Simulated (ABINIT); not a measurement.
# A GW chain in ABINIT: Rb2Te (Fm-3m), part 2 of 3

How does a plane-wave GW calculation on Rb2Te (Fm-3m) run from the first input to the gap?

ABINIT 10.8.3; LDA and many-body steps on it, plane waves. Known limits of the many-body steps: not at the basis limit; no spin-orbit coupling; coarse k mesh.

So far. Step 2 (Ground state): The gap is indirect, with the least direct gap 0.20 eV higher.

## Step 3: Bands along the symmetry lines

Level of this step: DFT, LDA, plane waves, norm-conserving pseudopotentials (ABINIT).

Levels along a band path, at the cheap level, show where the edges lie and whether the meshes to come will hold them.

The input, run.abi:

```
acell 3*1.0 Angstrom
rprim 
  0.000000000000 4.281104429000 4.281104429000
  4.281104429000 0.000000000000 4.281104429000
  4.281104429000 4.281104429000 -0.000000000000
ntypat 2
znucl 37 52
natom 3
typat 1 1 2
xred 
  0.250000000000 0.250000000000 0.250000000000
  0.750000000000 0.750000000000 0.750000000000
  0.000000000000 0.000000000000 0.000000000000
pp_dirpath "pseudos"
pseudos "Rb.upf, Te.upf"
ecut 39
iscf -2
irdden 1
kptopt 0
nkpt 50
kpt 
  0.00000000 0.00000000 0.00000000
  0.06250000 0.00000000 0.06250000
  0.12500000 0.00000000 0.12500000
  0.18750000 0.00000000 0.18750000
  0.25000000 0.00000000 0.25000000
  0.31250000 0.00000000 0.31250000
  0.37500000 0.00000000 0.37500000
  0.43750000 0.00000000 0.43750000
  0.50000000 0.00000000 0.50000000
  0.51562500 0.03125000 0.51562500
  0.53125000 0.06250000 0.53125000
  0.54687500 0.09375000 0.54687500
  0.56250000 0.12500000 0.56250000
  0.57812500 0.15625000 0.57812500
  0.59375000 0.18750000 0.59375000
  0.60937500 0.21875000 0.60937500
  0.62500000 0.25000000 0.62500000
  0.37500000 0.37500000 0.75000000
  0.32812500 0.32812500 0.65625000
  0.28125000 0.28125000 0.56250000
  0.23437500 0.23437500 0.46875000
  0.18750000 0.18750000 0.37500000
  0.14062500 0.14062500 0.28125000
  0.09375000 0.09375000 0.18750000
  0.04687500 0.04687500 0.09375000
  0.00000000 0.00000000 0.00000000
  0.06250000 0.06250000 0.06250000
  0.12500000 0.12500000 0.12500000
  0.18750000 0.18750000 0.18750000
  0.25000000 0.25000000 0.25000000
  0.31250000 0.31250000 0.31250000
  0.37500000 0.37500000 0.37500000
  0.43750000 0.43750000 0.43750000
  0.50000000 0.50000000 0.50000000
  0.50000000 0.46875000 0.53125000
  0.50000000 0.43750000 0.56250000
  0.50000000 0.40625000 0.59375000
  0.50000000 0.37500000 0.62500000
  0.50000000 0.34375000 0.65625000
  0.50000000 0.31250000 0.68750000
  0.50000000 0.28125000 0.71875000
  0.50000000 0.25000000 0.75000000
  0.50000000 0.21875000 0.71875000
  0.50000000 0.18750000 0.68750000
  0.50000000 0.15625000 0.65625000
  0.50000000 0.12500000 0.62500000
  0.50000000 0.09375000 0.59375000
  0.50000000 0.06250000 0.56250000
  0.50000000 0.03125000 0.53125000
  0.50000000 0.00000000 0.50000000
istwfk *1
nband 28
nbdbuf 2
tolwfr 1e-08
nstep 40
prtwf 0
prtvol 0
indata_prefix "in"
outdata_prefix "out"
tmpdata_prefix "tmp"
```

Launch:

```
$ OMP_NUM_THREADS=1 mpirun -n 8 abinit run.abi > log
```

Numbers of over 12 decimals in the logs are rounded to 6 here.

The program printed:

```text
.Version 10.8.3 of ABINIT. v10.8.2 released Aug 2026.

 Symmetries : space group Fm -3 m (#225); Bravais cF (face-center cubic)
[... echo of the input left out ...]
== DATASET  1 ==================================================================
-   mpi_nproc: 8, omp_nthreads: 1 (-1 if OMP is not activated)

--- !DatasetInfo
iteration_state: {dtset: 1, }
dimensions: {natom: 3, nkpt: 50, mband: 28, nsppol: 1, nspinor: 1, nspden: 1, mpw: 12392, }
cutoff_energies: {ecut:  39.0, pawecutdg:  -1.0, }
electrons: {nelect:   4.20000000E+01, charge:   0.00000000E+00, occopt:   1.00000000E+00, tsmear:   1.00000000E-02, }

 Real(R)+Recip(G) space primitive vectors, cartesian coordinates (Bohr,Bohr^-1):
 R(1)=  0.0000000  8.0901149  8.0901149  G(1)= -0.0618038  0.0618038  0.0618038
 R(2)=  8.0901149  0.0000000  8.0901149  G(2)=  0.0618038 -0.0618038  0.0618038
 R(3)=  8.0901149  8.0901149  0.0000000  G(3)=  0.0618038  0.0618038 -0.0618038
 Unit cell volume ucvol=  1.0589954E+03 bohr^3
 Angles (23,13,12)=  6.00000000E+01  6.00000000E+01  6.00000000E+01 degrees

 getcut: wavevector=  0.0000  0.0000  0.0000  ngfft=  72  72  72
         ecut(hartree)=     39.000   => boxcut(ratio)=   2.23854

 getcut : COMMENT -
  Note that boxcut > 2.2 ; recall that boxcut=Gcut(box)/Gcut(sphere) = 2
  is sufficient for exact treatment of convolution.
  Such a large boxcut is a waste : you could raise ecut
  e.g. ecut=   48.857965 Hartrees makes boxcut=2

--- Pseudopotential description ------------------------------------------------
- Rb Generated using ONCVPSP code by D. R. Hamann
- 37.00000   9.00000  180309                  znucl, zion, pspdat
12 -1012 2 -1 2226                            pspcod,pspxc,lmax,lloc,mmax
     nproj     2     2     2
  pspatm : epsatm=   34.43095479
         --- l  ekb(1:nproj) -->
             0    9.016699   -0.508289
             1    3.217695   -0.387021
             2    1.152608   -1.054299
 pspatm: atomic psp has been read  and splines computed

- Te Generated using ONCVPSP code by D. R. Hamann
- 52.00000  24.00000  180309                  znucl, zion, pspdat
12 -1012 2 -1 1278                            pspcod,pspxc,lmax,lloc,mmax
     nproj     2     2     2
  pspatm : epsatm=   29.40961451
         --- l  ekb(1:nproj) -->
[...]
pspatm: atomic psp has been read  and splines computed

--------------------------------------------------------------------------------

================================================================================
 prteigrs : about to open file out_EIG
 Non-SCF case, kpt    1 (  0.00000  0.00000  0.00000), residuals and eigenvalues=
  9.50E-09  1.70E-09  3.93E-09  6.16E-09  2.13E-09  3.03E-09  4.14E-09  1.07E-09
  1.45E-09  9.02E-09  6.09E-09  2.43E-09  3.17E-09  7.81E-09  1.98E-09  3.13E-09
  6.43E-09  5.66E-09  1.60E-09  3.76E-09  5.74E-09  5.05E-09  4.46E-09  7.56E-09
  2.34E-09  4.18E-09  6.69E-09  9.97E-09
[...]
6.64E-09  8.33E-09  1.47E-08  6.26E-07
[...]
Non-SCF case, kpt    3 (  0.12500  0.00000  0.12500), residuals and eigenvalues=
[...]
Non-SCF case, kpt   49 (  0.50000  0.03125  0.53125), residuals and eigenvalues=
[...]
Non-SCF case, kpt   50 (  0.50000  0.00000  0.50000), residuals and eigenvalues=
[...]
-3.7807E-01 -3.7807E-01 -3.6850E-01 -3.6850E-01 -3.6765E-01 -2.9655E-01
 -1.6834E-02  1.2439E-02  1.2439E-02  1.1698E-01  1.5100E-01  2.0345E-01
[...]
--- !ResultsGS
iteration_state: {dtset: 1, }
comment   : Summary of ground state results
lattice_vectors:
- [  0.0000000,   8.0901149,   8.0901149, ]
- [  8.0901149,   0.0000000,   8.0901149, ]
- [  8.0901149,   8.0901149,  -0.0000000, ]
lattice_lengths: [  11.44115,   11.44115,   11.44115, ]
lattice_angles: [ 60.000,  60.000,  60.000, ] # degrees, (23, 13, 12)
lattice_volume:   1.0589954E+03
convergence: {deltae:  0.000E+00, res2:  0.000E+00, residm:  9.981E-09, diffor:  0.000E+00, }
etotal    :  -3.35280352E+02
entropy   :   0.00000000E+00
fermie    :   1.24387312E-02
cartesian_stress_tensor: null
pressure_GPa: null
xred      :
- [  2.5000E-01,   2.5000E-01,   2.5000E-01, Rb]
- [  7.5000E-01,   7.5000E-01,   7.5000E-01, Rb]
- [  0.0000E+00,   0.0000E+00,   0.0000E+00, Te]
cartesian_forces: null
force_length_stats: {min: null, max: null, mean: null, }

 Integrated electronic density in atomic spheres:
 ------------------------------------------------
 Atom  Sphere_radius  Integrated_density
[...]
================================================================================

 ----iterations are completed or convergence reached----

 Mean square residual over all n,k,spin=   50.168E-10; max=  99.812E-10
 reduced coordinates (array xred) for    3 atoms
[...]
0.750000000000      0.750000000000      0.750000000000
       0.000000000000      0.000000000000      0.000000000000

 cartesian coordinates (angstrom) at end:
[...]
length scales=  1.889726125908  1.889726125908  1.889726125908 bohr
              =  1.000000000000  1.000000000000  1.000000000000 angstroms
 prteigrs : about to open file out_EIG
 Eigenvalues (hartree) for nkpt=  50  k points:
 kpt#   1, nband= 28, wtk=  1.00000, kpt=  0.0000  0.0000  0.0000 (reduced coord)
[...]
kpt#   2, nband= 28, wtk=  1.00000, kpt=  0.0625  0.0000  0.0625 (reduced coord)
[...]
kpt#   3, nband= 28, wtk=  1.00000, kpt=  0.1250  0.0000  0.1250 (reduced coord)
[...]
kpt#  49, nband= 28, wtk=  1.00000, kpt=  0.5000  0.0313  0.5313 (reduced coord)
[...]
0.21021    0.23291    0.23460    0.24246
 kpt#  50, nband= 28, wtk=  1.00000, kpt=  0.5000  0.0000  0.5000 (reduced coord)
[...]
-1.24457   -0.95692   -0.95646   -0.38335   -0.37807   -0.37807   -0.36850   -0.36850
  -0.36765   -0.29655   -0.01683    0.01244    0.01244    0.11698    0.15100    0.20345
   0.21115    0.23456    0.23456    0.24223

== END DATASET(S) ==============================================================
================================================================================

 -outvars: echo values of variables after computation  --------
            nband          28
             nkpt          50
          spgroup         225
 [... the other variables as echoed above ...]

 Calculation completed.
```

Wall time 2 min (8 MPI ranks of Arm Neoverse N1, shared host); peak memory 1 GiB; 16 min of CPU time.

This step gave:

- gap: 1.648 eV
- k of the valence top: 0.5, 0, 0.5
- k of the conduction bottom: 0, 0, 0
- least direct gap: 1.851 eV

The gap is 1.648 eV, as in the run before at this level.

Electronic bands along the path, in eV, zero at the top of the highest filled band:

| point | band 18 | band 19 | band 20 | band 21 | band 22 | band 23 | band 24 | band 25 |
| --- | --- | --- | --- | --- | --- | --- | --- | --- |
| Γ | -8.65 | -0.20 | -0.20 | -0.20 | 1.65 | 4.25 | 4.25 | 6.20 |
| halfway | -8.51 | -0.61 | -0.10 | -0.10 | 2.92 | 3.84 | 4.62 | 4.81 |
| X | -8.41 | -0.80 | 0.00 | 0.00 | 2.84 | 3.77 | 5.20 | 5.41 |
| halfway | -8.41 | -0.74 | -0.06 | 0.00 | 2.89 | 3.85 | 5.23 | 5.23 |
| U | -8.41 | -0.60 | -0.22 | -0.02 | 3.03 | 4.02 | 4.97 | 5.28 |
| jump to K | -8.41 | -0.60 | -0.22 | -0.02 | 3.03 | 4.02 | 4.97 | 5.28 |
| halfway | -8.51 | -0.52 | -0.17 | -0.12 | 2.97 | 4.17 | 4.35 | 5.20 |
| Γ | -8.65 | -0.20 | -0.20 | -0.20 | 1.65 | 4.25 | 4.25 | 6.20 |
| halfway | -8.54 | -0.50 | -0.14 | -0.14 | 2.62 | 4.35 | 4.35 | 5.13 |
| L | -8.45 | -0.62 | -0.08 | -0.08 | 3.54 | 3.94 | 4.55 | 4.55 |
| halfway | -8.43 | -0.52 | -0.26 | -0.05 | 3.34 | 4.02 | 4.65 | 4.82 |
| W | -8.41 | -0.42 | -0.42 | -0.01 | 3.01 | 4.38 | 4.38 | 5.26 |
| halfway | -8.41 | -0.69 | -0.13 | -0.01 | 2.92 | 3.94 | 4.96 | 5.42 |
| X | -8.41 | -0.80 | 0.00 | 0.00 | 2.84 | 3.77 | 5.20 | 5.41 |

The electronic bands as a text plot (rows in eV, shown from -8.0 to 5.3 only):

```
    5.0 |     +++++++++++++++++++           +         ++++++ ++++
    4.5 |++++++++++         +++++++++++++++++++++++++++++++++
    3.9 |  ++++++++++++++++++++++               ++++++++    +++++
    3.4 |       ++         +++++               +++++ +++
    2.8 |     ++  +++++++++     +           +++         +++++++++
    2.3 |  +++                   ++++      +
    1.7 |++                          ++++++
    1.2 |
    0.6 |
    0.0 |********************************************************
   -0.5 | *********   ****************  ************************
   -1.1 |          ***                                          *
   -1.6 |
   -2.2 |
   -2.7 |
   -3.3 |
   -3.8 |
   -4.4 |
   -4.9 |
   -5.5 |
   -6.1 |
   -6.6 |
   -7.2 |
   -7.7 |
         Γ           X  U|K            Γ         L        W     X
```

## Step 4: Empty states on the mesh, 2×2×2 mesh, 182 bands

The sums over transitions need many empty states on a uniform mesh; this step solves for them.

The input, run.abi:

```
acell 3*1.0 Angstrom
rprim 
  0.000000000000 4.281104429000 4.281104429000
  4.281104429000 0.000000000000 4.281104429000
  4.281104429000 4.281104429000 -0.000000000000
ntypat 2
znucl 37 52
natom 3
typat 1 1 2
xred 
  0.250000000000 0.250000000000 0.250000000000
  0.750000000000 0.750000000000 0.750000000000
  0.000000000000 0.000000000000 0.000000000000
pp_dirpath "pseudos"
pseudos "Rb.upf, Te.upf"
ecut 39
ngkpt 2 2 2
nshiftk 1
shiftk 0 0 0
kptopt 1
chksymbreak 0
iscf -2
irdden 1
istwfk *1
nband 182
nbdbuf 16
tolwfr 1e-09
nstep 60
prtvol 0
indata_prefix "in"
outdata_prefix "out"
tmpdata_prefix "tmp"
```

The program printed:

```text
.Version 10.8.3 of ABINIT. v10.8.2 released Aug 2026.

 Symmetries : space group Fm -3 m (#225); Bravais cF (face-center cubic)
[... echo of the input left out ...]
== DATASET  1 ==================================================================
-   mpi_nproc: 8, omp_nthreads: 1 (-1 if OMP is not activated)
-    --> not optimal distribution: autoparal keyword recommended in input file <--

--- !DatasetInfo
iteration_state: {dtset: 1, }
dimensions: {natom: 3, nkpt: 3, mband: 182, nsppol: 1, nspinor: 1, nspden: 1, mpw: 12339, }
cutoff_energies: {ecut:  39.0, pawecutdg:  -1.0, }
electrons: {nelect:   4.20000000E+01, charge:   0.00000000E+00, occopt:   1.00000000E+00, tsmear:   1.00000000E-02, }

 Real(R)+Recip(G) space primitive vectors, cartesian coordinates (Bohr,Bohr^-1):
 R(1)=  0.0000000  8.0901149  8.0901149  G(1)= -0.0618038  0.0618038  0.0618038
 R(2)=  8.0901149  0.0000000  8.0901149  G(2)=  0.0618038 -0.0618038  0.0618038
 R(3)=  8.0901149  8.0901149  0.0000000  G(3)=  0.0618038  0.0618038 -0.0618038
 Unit cell volume ucvol=  1.0589954E+03 bohr^3
 Angles (23,13,12)=  6.00000000E+01  6.00000000E+01  6.00000000E+01 degrees

 getcut: wavevector=  0.0000  0.0000  0.0000  ngfft=  72  72  72
         ecut(hartree)=     39.000   => boxcut(ratio)=   2.23854

 getcut : COMMENT -
  Note that boxcut > 2.2 ; recall that boxcut=Gcut(box)/Gcut(sphere) = 2
  is sufficient for exact treatment of convolution.
  Such a large boxcut is a waste : you could raise ecut
  e.g. ecut=   48.857965 Hartrees makes boxcut=2

--- Pseudopotential description ------------------------------------------------
- Rb Generated using ONCVPSP code by D. R. Hamann
- 37.00000   9.00000  180309                  znucl, zion, pspdat
12 -1012 2 -1 2226                            pspcod,pspxc,lmax,lloc,mmax
     nproj     2     2     2
  pspatm : epsatm=   34.43095479
         --- l  ekb(1:nproj) -->
             0    9.016699   -0.508289
             1    3.217695   -0.387021
             2    1.152608   -1.054299
 pspatm: atomic psp has been read  and splines computed

- Te Generated using ONCVPSP code by D. R. Hamann
- 52.00000  24.00000  180309                  znucl, zion, pspdat
12 -1012 2 -1 1278                            pspcod,pspxc,lmax,lloc,mmax
     nproj     2     2     2
  pspatm : epsatm=   29.40961451
         --- l  ekb(1:nproj) -->
[...]
pspatm: atomic psp has been read  and splines computed

--------------------------------------------------------------------------------

================================================================================
 prteigrs : about to open file out_EIG
 Non-SCF case, kpt    1 (  0.00000  0.00000  0.00000), residuals and eigenvalues=
  2.60E-10  5.20E-10  6.41E-10  5.03E-10  2.37E-10  2.94E-10  3.08E-10  2.36E-10
  2.77E-10  4.65E-10  4.66E-10  2.61E-10  2.63E-10  4.49E-10  1.79E-10  3.56E-10
  4.95E-10  3.58E-10  4.09E-11  6.77E-11  7.92E-10  1.78E-10  1.95E-10  2.74E-10
[...]
1.81E-08  5.75E-06  1.19E-05  4.49E-05  3.99E-05  5.52E-05
 -5.7412E+00 -3.9105E+00 -3.9105E+00 -3.9105E+00 -1.2448E+00 -1.2448E+00
 -1.2448E+00 -1.2446E+00 -1.2446E+00 -9.5739E-01 -9.5602E-01 -3.7630E-01
[...]
1.9455E+00  1.9455E+00  1.9455E+00  2.0144E+00  2.0144E+00  2.0144E+00
  2.0255E+00  2.0744E+00
 prteigrs : prtvol=0 or 1, do not print more k-points.

--- !ResultsGS
iteration_state: {dtset: 1, }
comment   : Summary of ground state results
lattice_vectors:
- [  0.0000000,   8.0901149,   8.0901149, ]
- [  8.0901149,   0.0000000,   8.0901149, ]
- [  8.0901149,   8.0901149,  -0.0000000, ]
lattice_lengths: [  11.44115,   11.44115,   11.44115, ]
lattice_angles: [ 60.000,  60.000,  60.000, ] # degrees, (23, 13, 12)
lattice_volume:   1.0589954E+03
convergence: {deltae:  0.000E+00, res2:  0.000E+00, residm:  9.949E-10, diffor:  0.000E+00, }
etotal    :  -3.35280352E+02
entropy   :   0.00000000E+00
fermie    :   1.24387312E-02
cartesian_stress_tensor: null
pressure_GPa: null
xred      :
- [  2.5000E-01,   2.5000E-01,   2.5000E-01, Rb]
- [  7.5000E-01,   7.5000E-01,   7.5000E-01, Rb]
- [  0.0000E+00,   0.0000E+00,   0.0000E+00, Te]
cartesian_forces: null
force_length_stats: {min: null, max: null, mean: null, }

 Integrated electronic density in atomic spheres:
 ------------------------------------------------
 Atom  Sphere_radius  Integrated_density
[...]
================================================================================

 ----iterations are completed or convergence reached----

 Mean square residual over all n,k,spin=   39.561E-11; max=  99.487E-11
 reduced coordinates (array xred) for    3 atoms
[...]
0.750000000000      0.750000000000      0.750000000000
       0.000000000000      0.000000000000      0.000000000000

 cartesian coordinates (angstrom) at end:
    1      2.140552     2.140552     2.140552
    2      6.421657     6.421657     6.421657
    3      0.000000     0.000000     0.000000
 length scales=  1.889726125908  1.889726125908  1.889726125908 bohr
              =  1.000000000000  1.000000000000  1.000000000000 angstroms
 prteigrs : about to open file out_EIG
 Eigenvalues (hartree) for nkpt=   3  k points:
 kpt#   1, nband=182, wtk=  0.12500, kpt=  0.0000  0.0000  0.0000 (reduced coord)
[...]
1.83346    1.83346    1.83346    1.87757    1.87757    1.87757    1.88342    1.88342
   1.88342    1.92062    1.92062    1.92225    1.92225    1.92225    1.94546    1.94546
   1.94546    2.01440    2.01441    2.01444    2.02549    2.07442
 prteigrs : prtvol=0 or 1, do not print more k-points.

== END DATASET(S) ==============================================================
================================================================================

 -outvars: echo values of variables after computation  --------
            nband         182
             nkpt           3
          spgroup         225
 [... the other variables as echoed above ...]

 Calculation completed.
```

It took 3 min on 8 MPI ranks; peak memory 0.84 GiB; 24 min of CPU time.

This step gave:

```yaml
gap: 1.648 eV
k_of_the_valence_top: 0.5, 0.5, 0
k_of_the_conduction_bottom: 0, 0, 0
least_direct_gap: 1.851 eV
k_points_computed: 3
lowest_point_of_the_top_converged_band_above_the_valence_top: 50.7098 eV
```

On this mesh the gap is 1.648 eV.

## Step 5: Screening, 2×2×2 mesh, 166 bands, screening to 106.1 eV

The RPA dielectric matrix is built and inverted for each q.

This step: RPA screening on LDA, plane waves, norm-conserving pseudopotentials.

run.abi: that of step 4 with these lines changed.

```diff
@@ -21,10 +21,11 @@
 chksymbreak 0
-iscf -2
-irdden 1
 istwfk *1
-nband 182
-nbdbuf 16
-tolwfr 1e-09
-nstep 60
-prtvol 0
+occopt 1
+irdwfk 1
+optdriver 3
+nband 166
+ecuteps 3.9
+inclvkb 2
+awtr 1
+symchi 1
 indata_prefix "in"
```

The program printed:

```text
.Version 10.8.3 of ABINIT. v10.8.2 released Aug 2026.

 Symmetries : space group Fm -3 m (#225); Bravais cF (face-center cubic)
[... echo of the input left out ...]
== DATASET  1 ==================================================================
-   mpi_nproc: 8, omp_nthreads: 1 (-1 if OMP is not activated)

--- !DatasetInfo
iteration_state: {dtset: 1, }
dimensions: {natom: 3, nkpt: 3, mband: 166, nsppol: 1, nspinor: 1, nspden: 1, mpw: 12339, }
cutoff_energies: {ecut:  39.0, pawecutdg:  -1.0, }
electrons: {nelect:   4.20000000E+01, charge:   0.00000000E+00, occopt:   1.00000000E+00, tsmear:   1.00000000E-02, }

 SCREENING: Calculation of the susceptibility and dielectric matrices

 Based on a program developped by R.W. Godby, V. Olevano, G. Onida, and L. Reining.
 Incorporated in ABINIT by V. Olevano, G.-M. Rignanese, and M. Torrent.
.Using double precision arithmetic ; gwpc =  8

[... cell and pseudopotentials left out ...]
--------------------------------------------------------------------------------

 ==== K-mesh for the wavefunctions ====
 Number of points in the irreducible wedge :     3
[... list of points left out ...]
 Together with 48 symmetry operations and time-reversal symmetry
 yields     8 points in the full Brillouin Zone.

 ==== Q-mesh for the screening function ====
 Number of points in the irreducible wedge :     3
[... list of points left out ...]
 Together with 48 symmetry operations and time-reversal symmetry
 yields     8 points in the full Brillouin Zone.

 setmesh: FFT mesh size selected  =    45x   45x   45
          total number of points  =        91125

 vcoul_init : cutoff-mode = AUXILIARY_FUNCTION
 q-points for optical limit:   1
     1)      0.000010    0.000020    0.000030

- screening: taking advantage of time-reversal symmetry
- Maximum band index for partially occupied states nbvw = 21
- Remaining bands to be divided among processors   nbcw = 145
- Number of bands treated by each node ~18

 Number of electrons calculated from density =   42.0000; Expected =   42.0000
 average of density, n =  0.039660
 r_s =    1.8191
 omega_plasma =   19.2103 [eV]

 calculating chi0 at frequencies [eV] :
  1    0.000000E+00    0.000000E+00
  2    0.000000E+00    1.921026E+01

--------------------------------------------------------------------------------
  q-point number  1        q = ( 0.000000, 0.000000, 0.000000) [r.l.u.]
--------------------------------------------------------------------------------
[... chi0 elements left out ...]
 For q-point:  0.000010 0.000020 0.000030
  dielectric constant =   4.5682
  dielectric constant without local fields =   5.7203

  Average fulfillment of the sum rule on Im[epsilon] for q-point    1 :     60.25  [%]
[... wings left out ...]
  q-point number  2        q = ( 0.500000, 0.000000, 0.000000) [r.l.u.]
--------------------------------------------------------------------------------
[... chi0 elements left out ...]
  Average fulfillment of the sum rule on Im[epsilon] for q-point    2 :     64.68  [%]

 [... 1 further q-points ...]
```

It took 38 s on 8 MPI ranks; peak memory 2.8 GiB.

This step gave:

```
ε∞ with local fields, on this mesh, along the program's q direction : 4.568
the same without local fields                                       : 5.720
plasma frequency                                                    : 19.21 eV
plane waves in the screening matrix                                 : 387
```

Local fields lower ε∞ by 20 %. On a Γ-centred mesh this coarse the value itself is usually too large, while a short band sum pulls it down.

(Part 2 of 3 ends here.)

[Paths, hosts, dates, memory and timing lines, banners, echoed tables and standing remarks are left out of the program output.]

[Logs are printed without paths, hosts, clocks, repeated set-up lines and the standing remarks that a program may print on its own settings, such as how far it seeks lower states.]

[Runs of the session that timed out or met a known fault of the program may be left out.]

[Hosts, paths, dates, database ids (printed as entryN), source tags and the programs' standing remarks are cut or masked in the printed files.]

[G0W0 gaps are taken among the corrected bands and points alone; a level outside them can change the order at an edge.]

[Where the unnamed code stands beside ABINIT at settings called matched, ABINIT's density can come from a denser mesh and the files from another edition; pairs whose starting gaps differed by over 0.03 eV were left out, so agreement reads better than it is.]
